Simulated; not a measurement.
# The antisite H_Be (site 1) in BeH2 (Ibam) at charge −2, part 2 of 2

Wanted: the geometry of H_Be (site 1) at charge −2 in BeH2 (Ibam), and the states that it brings. We take a cell of 72 host atoms with 1 Be taken out and 1 H put in.

Plane-wave PAW DFT, PBEsol; relaxation and single points of a defect supercell at fixed charge in a uniform background.

So far: Starting point; Relaxation, PBEsol.

### 2. Relaxation, PBEsol (continued)

Level of this step: plane-wave PAW DFT, PBEsol; relaxation of all atoms of a defect supercell at fixed charge in a uniform background.

The steps of the relaxation:

```csv
step,energy less that of the first step (eV),largest force component (eV/Å)
1,0.0000,1.3944
2,-0.8809,0.5084
3,-1.2009,0.4566
4,-1.3537,0.3557
5,-1.4620,0.1753
6,-1.5045,0.2191
7,-1.4644,0.2314
8,-1.5626,0.0817
9,-1.5714,0.0603
10,-1.4926,0.1689
11,-1.5813,0.0421
12,-1.5830,0.0909
13,-1.5765,0.0755
14,-1.5856,0.0147
```

Relaxation steps 7, 10, 13 were tried and not accepted.

The atoms that moved most (Å, from the sites as typed, ahead of the random displacement, the mean shift of all atoms taken out):

```csv
atom,dx,dy,dz,length
H21,-0.272,0.821,0.001,0.865
H56,0.137,0.061,-0.138,0.204
H33,0.066,0.092,0.164,0.199
H53,0.197,0.004,-0.010,0.197
H70,-0.113,-0.155,0.015,0.192
H58,0.067,0.066,-0.165,0.190
H66,-0.116,-0.141,-0.031,0.185
H54,0.123,0.037,0.123,0.178
```

The largest force component ends at 0.0147 eV/Å, within the tolerance of 0.02 eV/Å. The energy fell by 1.59 eV, counted from the randomly displaced start.

Neighbours of H21 at the end:

```
atom  distance (Å)
 H58         1.008
 H33         1.010
 H53         2.118
 Be2         2.134
 Be5         2.151
 H46         2.245
 H41         2.296
Be10         2.476
```

### 3. Single point

The relaxed structure is kept and the sampling changed to a 2×2×2 shifted mesh. This run also reports how far each state near the gap is spread, and the spin density at the nuclei.

The sampling is now a 2×2×2 shifted mesh.

qm2_M1.point/input.yaml reads:

```yaml
crystal:
  checkpoint: "../qm2_M1.relax.run"
  host: checkpoint
total_charge: -2
basis:
  ecutwfc: 420
  xc_grid: 2
hamiltonian:
  xc: pbesol
kpoints:
  mp_grid: { grid: [2, 2, 2], shift: [0.5, 0.5, 0.5] }
magnetization:
  spin_polarized: true
  initial_magnetization: 1
  spin_locking: { lock_magnetization: hard }
scf:
  occupations: { method: fermi_dirac, width: 0.01 }
  max_iter: 60
output:
  forces: true
  eigenvalues: true
  charged_corrections:
    epsilon: [3.63, 3.74, 3.59]
    static_epsilon: [4.37, 5.16, 5.26]
    defect_position: [0.225316, 0.774684, 0.606591]
  eigenstates: { localisation: true }
  populations: true
  efg: {}
  band_densities: [{ bands: [v1, v1] }, { bands: [c1, c1] }]
  write_density: true
  write_potential: true
  volumetric_format: npy
checkpoint:
  read: "../qm2_M1.relax.run"
  write: "../qm2_M1.point.run"
  compress: false
  write_wavefunctions: false
  write_every: 100000
```

Launch:

```
$ dft run input.yaml --threads 4 --pin off --max-ram 7536MiB --backend cpu --events-out ev --progress --plain --runs-dir out
```

Numbers of over 12 decimals in the logs are rounded to 6 here.

The log of the run:

```text
[...]
crystal.checkpoint: the structure is that of <dir>, a `relax` run, at its step 14: its result, under pbesol at a charge of -2 e; 72 atoms read, 0 with a starting moment; crystal.structure_sha256 for this input is
[...]
Crystal: 72 atoms, lattice volume = 527.207 Å³
Basis set: ecut = 420 eV, 10305 PW (Γ), exchange–correlation on 160×120×144 points (8 copies of the dense FFT grid, shifted against one another)
Bands: 121, of which v1, the nominal top of the filled ones, is band 49 counted from 1 (48 counted from 0)
Symmetry: 1 space group operations
[...]
k-points: 4 of 8 (time reversal used)
[...]
Stability of the state it starts from, as read at its close in the collinear treatment: not read negative (Ritz values of 1 − χ₀K, real part plus size of imaginary part, from 0.95 to 1.2, by its mixing steps under no symmetry); [...]
Starting moments: Σ|m| = 1 μB on 72 of 72 sites; this step starts from the density that it was given
[...]
iter 1 solved again at ethr=7.45e-6 eV; its pass at ethr=3.10e-3 eV (dr2=7.23e-3 eV) is discarded
[...]
SCF iter   7: F=-2838.977649 eV  HF=-2838.977649 eV  |F-HF|=6.37e-10  |Δ(HF+E_count)|=   9.27e-9  Δρ=1.96e-7 (↑1.96e-7 ↓1.45e-7)  dr2=1.51e-9  dr2_m=3.02e-11  M=1.000 μB ∫|m|=1.033 μB  ethr=1.63e-11  ⟨swp⟩=6.0  Hψ=2811  notcnv=0
SCF 1 converged in 7 iterations: F = -2838.977649 eV  dr2 = 1.51e-9
[...]
SCF converged after 7 iterations
[...]
Magnetization: 1.0000 μB (49.0000 up, 48.0000 down)
Absolute magnetization: 1.0329 μB (∫|ρ↑−ρ↓|, with the PAW one-centre terms)
[...]
Per-site moments (μB) at R_I (Å): [(0.000468901, 0.593044), (0.00443731, 0.596235), (0.000711819, 0.589366), [... 69 left out ...]
Free energy (F): -2838.977649 eV
[...]
Internal energy: -2838.975146 eV  (E = F + TS)
E sigma→0 (E₀):  -2838.976397 eV
Entropy (-TS):   -0.002503 eV (-0.035 meV/atom)
Fermi energy:    4.048192 (↑ 4.055394, ↓ 2.094616) eV
[...]
--- Forces (eV/Å), atoms counted from 1 ---
  atom   1  Be    -0.00987811     0.02214437     0.03763201
  atom   2  Be    -0.02248232    -0.03882247    -0.01397219
  [... 2 atoms left out ...]
  atom   5  Be     0.03410872    -0.03177830    -0.00118995
  [... 8 atoms left out ...]
  atom  14  Be    -0.00596770     0.09741032    -0.01249097
  [... 1 atom left out ...]
  atom  16  Be     0.01778734     0.10424131    -0.03395372
  [... 4 atoms left out ...]
  atom  21  H     -0.04097996     0.01506562    -0.01744195
  [... 11 atoms left out ...]
  atom  33  H     -0.01047792    -0.05094388     0.00304023
  [... 7 atoms left out ...]
  atom  41  H     -0.00461418    -0.01517703     0.00721940
  [... 11 atoms left out ...]
  atom  53  H      0.04516349    -0.04430272     0.01751065
  [... 1 atom left out ...]
  atom  55  H     -0.01769317    -0.03295462     0.00659014
  [... 2 atoms left out ...]
  atom  58  H     -0.01521981    -0.03015566     0.04180731
  [... 14 atoms left out ...]
  max |Σ_I F_I| component: 4.68e-6 eV/Å
--- PAW observables at the nuclei: V_zz in 10²¹ V/m², potentials from the cell's mean, atoms counted from 1 ---
  [... 2 lines on atoms farther from the defect left out ...]
  atom   2  Be V_zz =    +0.126991   η = 0.5875   by run symmetry: allowed
            electrostatic potential = -236.029675 V   contact ρ = 235.861161 e/Å³   contact ρ_s (e/Å³): all electrons +0.033055, valence +0.040658
  [... 4 lines on atoms farther from the defect left out ...]
  atom   5  Be V_zz =    +0.140474   η = 0.6629   by run symmetry: allowed
[...]
atom  14  Be V_zz =    -0.619003   η = 0.0079   by run symmetry: allowed
[...]
atom  16  Be V_zz =    -0.605606   η = 0.2190   by run symmetry: allowed
[...]
atom  21  H  V_zz =    +0.762655   η = 0.2481   by run symmetry: allowed
[...]
atom  33  H  V_zz =    +1.209348   η = 0.5036   by run symmetry: allowed
[...]
atom  41  H  V_zz =    +0.991725   η = 0.0219   by run symmetry: allowed
[...]
atom  53  H  V_zz =    +1.031579   η = 0.0257   by run symmetry: allowed
[...]
atom  55  H  V_zz =    +1.060476   η = 0.5000   by run symmetry: allowed
[...]
atom  58  H  V_zz =    +1.185440   η = 0.5349   by run symmetry: allowed
[...]
F Makov-Payne    = n/a  (the rows are of the electrons' constant alone; dft place-levels tells what screens the charge)
[...]
--- Band table (eV; the first three rows and the last of 8) ---
[...]
[... further k-points left out ...]
--- Löwdin populations: 72 sites ---
  site symbol       q [e]    m [muB]
     0     Be      0.5870     0.0007
     1     Be      0.5948     0.0149
  [... 2 atoms left out ...]
     4     Be      0.5947     0.0148
  [... 8 atoms left out ...]
    13     Be      0.6199     0.0005
  [... 1 atom left out ...]
    15     Be      0.6082     0.0002
  [... 4 atoms left out ...]
    20      H      0.8925     0.0155
  [... 11 atoms left out ...]
    32      H      1.3539     0.0029
  [... 7 atoms left out ...]
    40      H      1.5743    -0.0001
  [... 11 atoms left out ...]
    52      H      1.5977     0.0001
  [... 1 atom left out ...]
    54      H      1.6003    -0.0002
  [... 2 atoms left out ...]
    57      H      1.3524     0.0051
  [... 14 atoms left out ...]
  spilling = 0.069308 (of n_electrons = 97.000000)
--- Band densities, each state counted as filled ---
  window                                       electrons  max residual (eV)  cut levels
  bands: [v1, v1]                    1.000000 + 1.000000             2.3e-4           0
  bands: [c1, c1]                    1.000000 + 1.000000             2.4e-4           0
```

Wall time 42 s (4 threads of Arm Neoverse V1, shared host); peak memory 1.7 GiB.

Reading the cycles: dr2 is the Hartree energy of the density residual (eV), the measure of convergence; HF is the Harris–Foulkes estimate of the energy, which meets the free energy F at convergence.

Under PBEsol at a 2×2×2 shifted mesh the largest force component on this structure is 0.11 eV/Å, so it isn't at rest in these settings.

States next to the filling edge at the first k-point, on the run's own zero (eigenstates.tsv). The participation number counts the atoms that a state is spread over, of 72; bands count from 0.

```
spin  band  energy (eV)  occupation  participation  largest share on  share
down    42       -1.720        1.00           39.3               H44   0.05
down    43       -1.577        1.00           34.1               H72   0.08
down    44       -1.441        1.00           40.0               H44   0.09
down    45       -0.774        1.00            6.1               H58   0.28
down    46       -0.483        1.00            8.9               H53   0.24
down    47        0.023        1.00            6.6               H41   0.28
down    48        4.060        0.00           47.6              Be15   0.04
down    49        4.375        0.00           52.9               H21   0.04
down    50        4.556        0.00           58.8               H52   0.03
down    51        4.638        0.00           65.8               H57   0.02
down    52        4.827        0.00           55.4               H48   0.03
  up    43       -1.604        1.00           32.7               H72   0.08
  up    44       -1.478        1.00           43.8               H44   0.07
  up    45       -0.811        1.00            6.0               H58   0.28
  up    46       -0.494        1.00            8.8               H53   0.24
  up    47        0.015        1.00            6.6               H41   0.28
  up    48        3.851        1.00           42.5              Be15   0.05
  up    49        4.304        0.00           50.8               H21   0.05
  up    50        4.486        0.00           57.0               H52   0.03
  up    51        4.558        0.00           64.0               H57   0.02
  up    52        4.776        0.00           54.9              Be12   0.03
  up    53        4.857        0.00           55.3               Be8   0.04
```

Valence electrons by atom (Löwdin), nearest atoms first, with the excess over far atoms of the same element, which can also hold differences between inequivalent host sites (the log counts sites from 0):

```csv
atom,distance from the centre (Å),electrons,excess
H21,0.86,0.893,-0.697
H58,1.32,1.352,-0.237
H33,1.33,1.354,-0.235
H41,1.59,1.574,-0.015
H53,1.64,1.598,0.008
Be2,2.46,0.595,0.002
Be5,2.47,0.595,0.001
Be16,2.49,0.608,0.015
```

The atoms' spheres hold 0.17 of the 1 μB, none over 0.02 μB.

Isotropic hyperfine couplings from the contact spin densities (Fermi contact term with core polarisation, no dipolar part), the largest:

```
atom  isotope  distance from the centre (Å)  contact spin density (e/Å³)  A (MHz)
 H21       1H                          0.86                       0.0505     33.4
 H54       1H                          5.66                       0.0439     29.1
 H56       1H                          5.67                       0.0432     28.6
 H47       1H                          4.26                       0.0222     14.7
 H45       1H                          4.29                       0.0193     12.8
 H32       1H                          3.70                       0.0129      8.6
 H26       1H                          3.67                       0.0115      7.6
 H44       1H                          5.00                      -0.0114     -7.6
 H40       1H                          4.74                       0.0111      7.3
Be12      9Be                          4.22                       0.0763     -7.1
```

Spin density in the bc plane at fractional x = 0.225, through the centre, with atoms of Be and H within 0.45 Å of it.

Values in units of 1e-2 e/Å³, 13 rows by 16 columns, each cell a mean:
```
 0.2  0.5  1.1  1.8  2.0  0.7  0.1  0.2  0.1  0.1  0.0  0.0  0.2  0.2  0.1  0.1
 0.0  0.1  0.4  0.9  1.1  0.7  0.0 -0.2  0.0  0.0  0.0  0.0  0.2  0.2  0.0  0.0
 0.0  0.0  0.0  0.1  0.2  0.2  0.1  0.1  0.2  0.2  0.0  0.0  0.0  0.0  0.0  0.0
 0.0  0.0  0.1  0.1  0.2  0.2  0.2  0.3  0.4  0.3 -0.1  0.2  0.2  0.0  0.0  0.1
 0.1  0.3  0.6  0.7  0.7  0.6  0.4  0.3  0.2  0.1 -0.1  0.3  0.4  0.1  0.0  0.0
 0.1  0.2  0.3  0.6  0.7  0.6  0.5  0.3  0.2  0.1  0.0  0.1  0.1  0.0  0.0  0.0
 0.0  0.0  0.0  0.0  0.2  0.1  0.1  0.1  0.1  0.1  0.0  0.0  0.0  0.0  0.0  0.0
 0.0  0.0  0.0  0.2  0.8  0.6  0.2  0.0  0.0  0.1  0.0  0.0  0.0  0.0  0.0  0.0
 0.0  0.0  0.0  0.1  0.2  0.3  0.2  0.1  0.1  0.0  0.0  0.0  0.0  0.0  0.0  0.0
 0.0  0.0  0.0  0.1  0.1  0.1  0.0  0.0  0.0  0.1  0.0  0.0  0.1  0.1  0.1  0.1
 0.1  0.0  0.0  0.2  0.3  0.2  0.1  0.0  0.1  0.1  0.1  0.1  0.1  0.0  0.0  0.0
 0.1  0.1  0.0  0.2  0.8  0.7  0.2  0.1  0.0  0.0  0.0  0.0  0.0  0.0  0.1  0.1
 0.3  0.4  0.5  0.4  0.2  0.3  0.4  0.2  0.1  0.0  0.0  0.0  0.0  0.1  0.2  0.2
```
Columns run along b (8.5 Å), rows up along c (9.6 Å). Atoms in or near the plane, at fractional coordinates: Be at (0.73, 0.90), H at (0.00, 0.25), H at (0.08, 0.65), H at (0.61, 0.66), H at (0.77, 0.44), H at (0.28, 0.46), H at (0.72, 0.04), H at (0.23, 0.04), H at (0.90, 0.84), H at (0.40, 0.83).

Electrostatic potential energy in the bc plane at fractional x = 0.225, through the centre, with atoms of Be and H within 0.45 Å of it. With pseudopotentials it is smooth inside the atoms' cores, unlike the true potential.

Ten even steps from '0' (-21 eV) to '9' (6 eV), each cell a mean:
```
999987301689999850026899
999987512588888740005789
999998766437777863015427
899999988204545787667405
899999999756523688888877
889999999998755688999888
876899999999874368899987
850389999999984047789998
973477889999998678899999
998877788999999999999999
999877778999999999999999
999987568899999999899999
999996116899999997149999
999998326899999996018999
999999888998877888779999
999999999998655788999999
899999999998633688999888
889999999998765788888877
789999999988888888878765
789999999998999988766776
899998889999999987656788
999997568999999986366789
999997567899999987578899
999987535789999876578899
```
Columns run along b (8.5 Å; values clipped at the 3rd and 97th percentile), rows up along c (9.6 Å). Atoms in or near the plane, at fractional coordinates: Be at (0.73, 0.90), H at (0.00, 0.25), H at (0.08, 0.65), H at (0.61, 0.66), H at (0.77, 0.44), H at (0.28, 0.46), H at (0.72, 0.04), H at (0.23, 0.04), H at (0.90, 0.84), H at (0.40, 0.83).

Valence density in the bc plane at fractional x = 0.225, through the centre, with atoms of Be and H within 0.45 Å of it. It is the smooth field of the valence electrons, not physical close to the nuclei.

Values in units of 1e-1 e/Å³, 13 rows by 16 columns, each cell a mean:
```
0.3 0.5 1.1 1.8 2.2 2.5 2.5 1.4 0.8 1.2 2.3 2.6 2.0 2.3 2.0 0.9
1.0 0.4 0.8 1.1 1.4 3.2 9.0 6.7 2.4 1.8 2.7 2.7 2.0 3.6 8.0 5.4
1.4 0.7 0.4 0.4 0.4 1.1 4.1 4.8 2.8 2.5 2.2 1.4 1.0 1.6 3.6 3.6
2.3 4.1 2.4 0.7 0.4 0.4 0.5 0.8 1.8 5.5 7.8 3.5 1.6 1.0 1.0 1.2
2.1 6.9 5.7 1.8 1.0 0.8 0.5 0.3 0.6 2.6 5.3 3.3 1.9 1.1 0.8 0.8
0.5 1.1 1.8 2.2 2.4 1.6 0.7 0.3 0.2 0.3 0.6 0.8 0.8 0.5 0.4 0.3
0.2 0.3 0.8 3.4 9.5 5.2 1.3 0.5 0.4 0.4 0.9 3.0 5.5 1.9 0.4 0.2
0.4 0.5 0.5 1.7 6.2 4.3 1.2 0.8 1.1 1.4 1.7 4.2 9.7 3.9 0.9 0.4
1.0 1.0 0.5 0.3 0.5 0.6 0.6 1.1 2.4 3.6 2.6 1.8 1.8 1.4 0.9 0.8
1.9 0.8 0.4 0.2 0.2 0.3 0.9 1.8 2.3 2.6 2.0 1.2 0.9 1.3 2.7 3.5
2.9 0.8 0.4 0.6 0.7 0.6 0.9 1.8 1.5 0.9 0.9 1.5 1.8 2.0 3.9 6.1
1.0 0.5 0.8 2.6 4.6 2.2 0.7 0.5 0.4 0.4 1.0 3.8 6.5 3.2 1.7 1.6
0.3 0.4 0.9 2.6 4.9 3.2 1.0 0.4 0.2 0.4 1.1 3.2 5.4 3.0 1.0 0.4
```
Columns run along b (8.5 Å), rows up along c (9.6 Å). Atoms in or near the plane, at fractional coordinates: Be at (0.73, 0.90), H at (0.00, 0.25), H at (0.08, 0.65), H at (0.61, 0.66), H at (0.77, 0.44), H at (0.28, 0.46), H at (0.72, 0.04), H at (0.23, 0.04), H at (0.90, 0.84), H at (0.40, 0.83).

### 4. Summary of results

```json
{
 "charge": "−2",
 "total moment": "1.00 μB, locked in the input",
 "energy gained in the first finished relaxation of this state as set up": "1.59 eV, from the randomly displaced start",
 "largest displacement from the ideal sites": "0.86 Å",
 "neighbours of H21": "H 1.01, H 1.01, H 2.12, Be 2.13, Be 2.15, H 2.25, H 2.30 Å",
 "move of H21 off its site": "0.86 Å",
 "states at the filling edge": "filled in part"
}
```

**Reading.** At charge −2 the cell relaxes by 1.59 eV from its start (a figure that depends in part on that start) in its first finished relaxation; after the last one (PBEsol) atoms stand up to 0.86 Å from the ideal sites. The energy fell by 1.586 eV from the randomly displaced start; against the sites as typed, H21 ends farthest off, by 0.86 Å, once the mean shift is taken out. H21 ends 0.86 Å from where it was put, so the defect's name tells the start alone. Under PBEsol at a 2×2×2 shifted mesh, some levels at the filling edge are filled in part, under a smearing of 0.01 eV. Under PBEsol the spin or a carrier reads as spread out; as far as it is, those hyperfine couplings shrink as the cell grows and aren't those of a centre alone. What this leaves open: the images are only 8.0 Å apart; PBEsol makes the gap too small and tends to spread out bound carriers; force components of up to 0.11 eV/Å remain in a run at the final settings.

[Logs are printed without paths, hosts, clocks, repeated set-up lines and the standing remarks that a program may print on its own settings, such as how far it seeks lower states.]

[Hosts, paths, dates, database ids (printed as entryN), source tags and the programs' standing remarks are cut or masked in the printed files.]

[A defect's name tells the site on which it was built; relaxed atoms can leave that site.]

[For some hosts the program warned that the k-mesh of the response run may be too coarse for force constants and the static dielectric constant; such warnings are not shown here.]
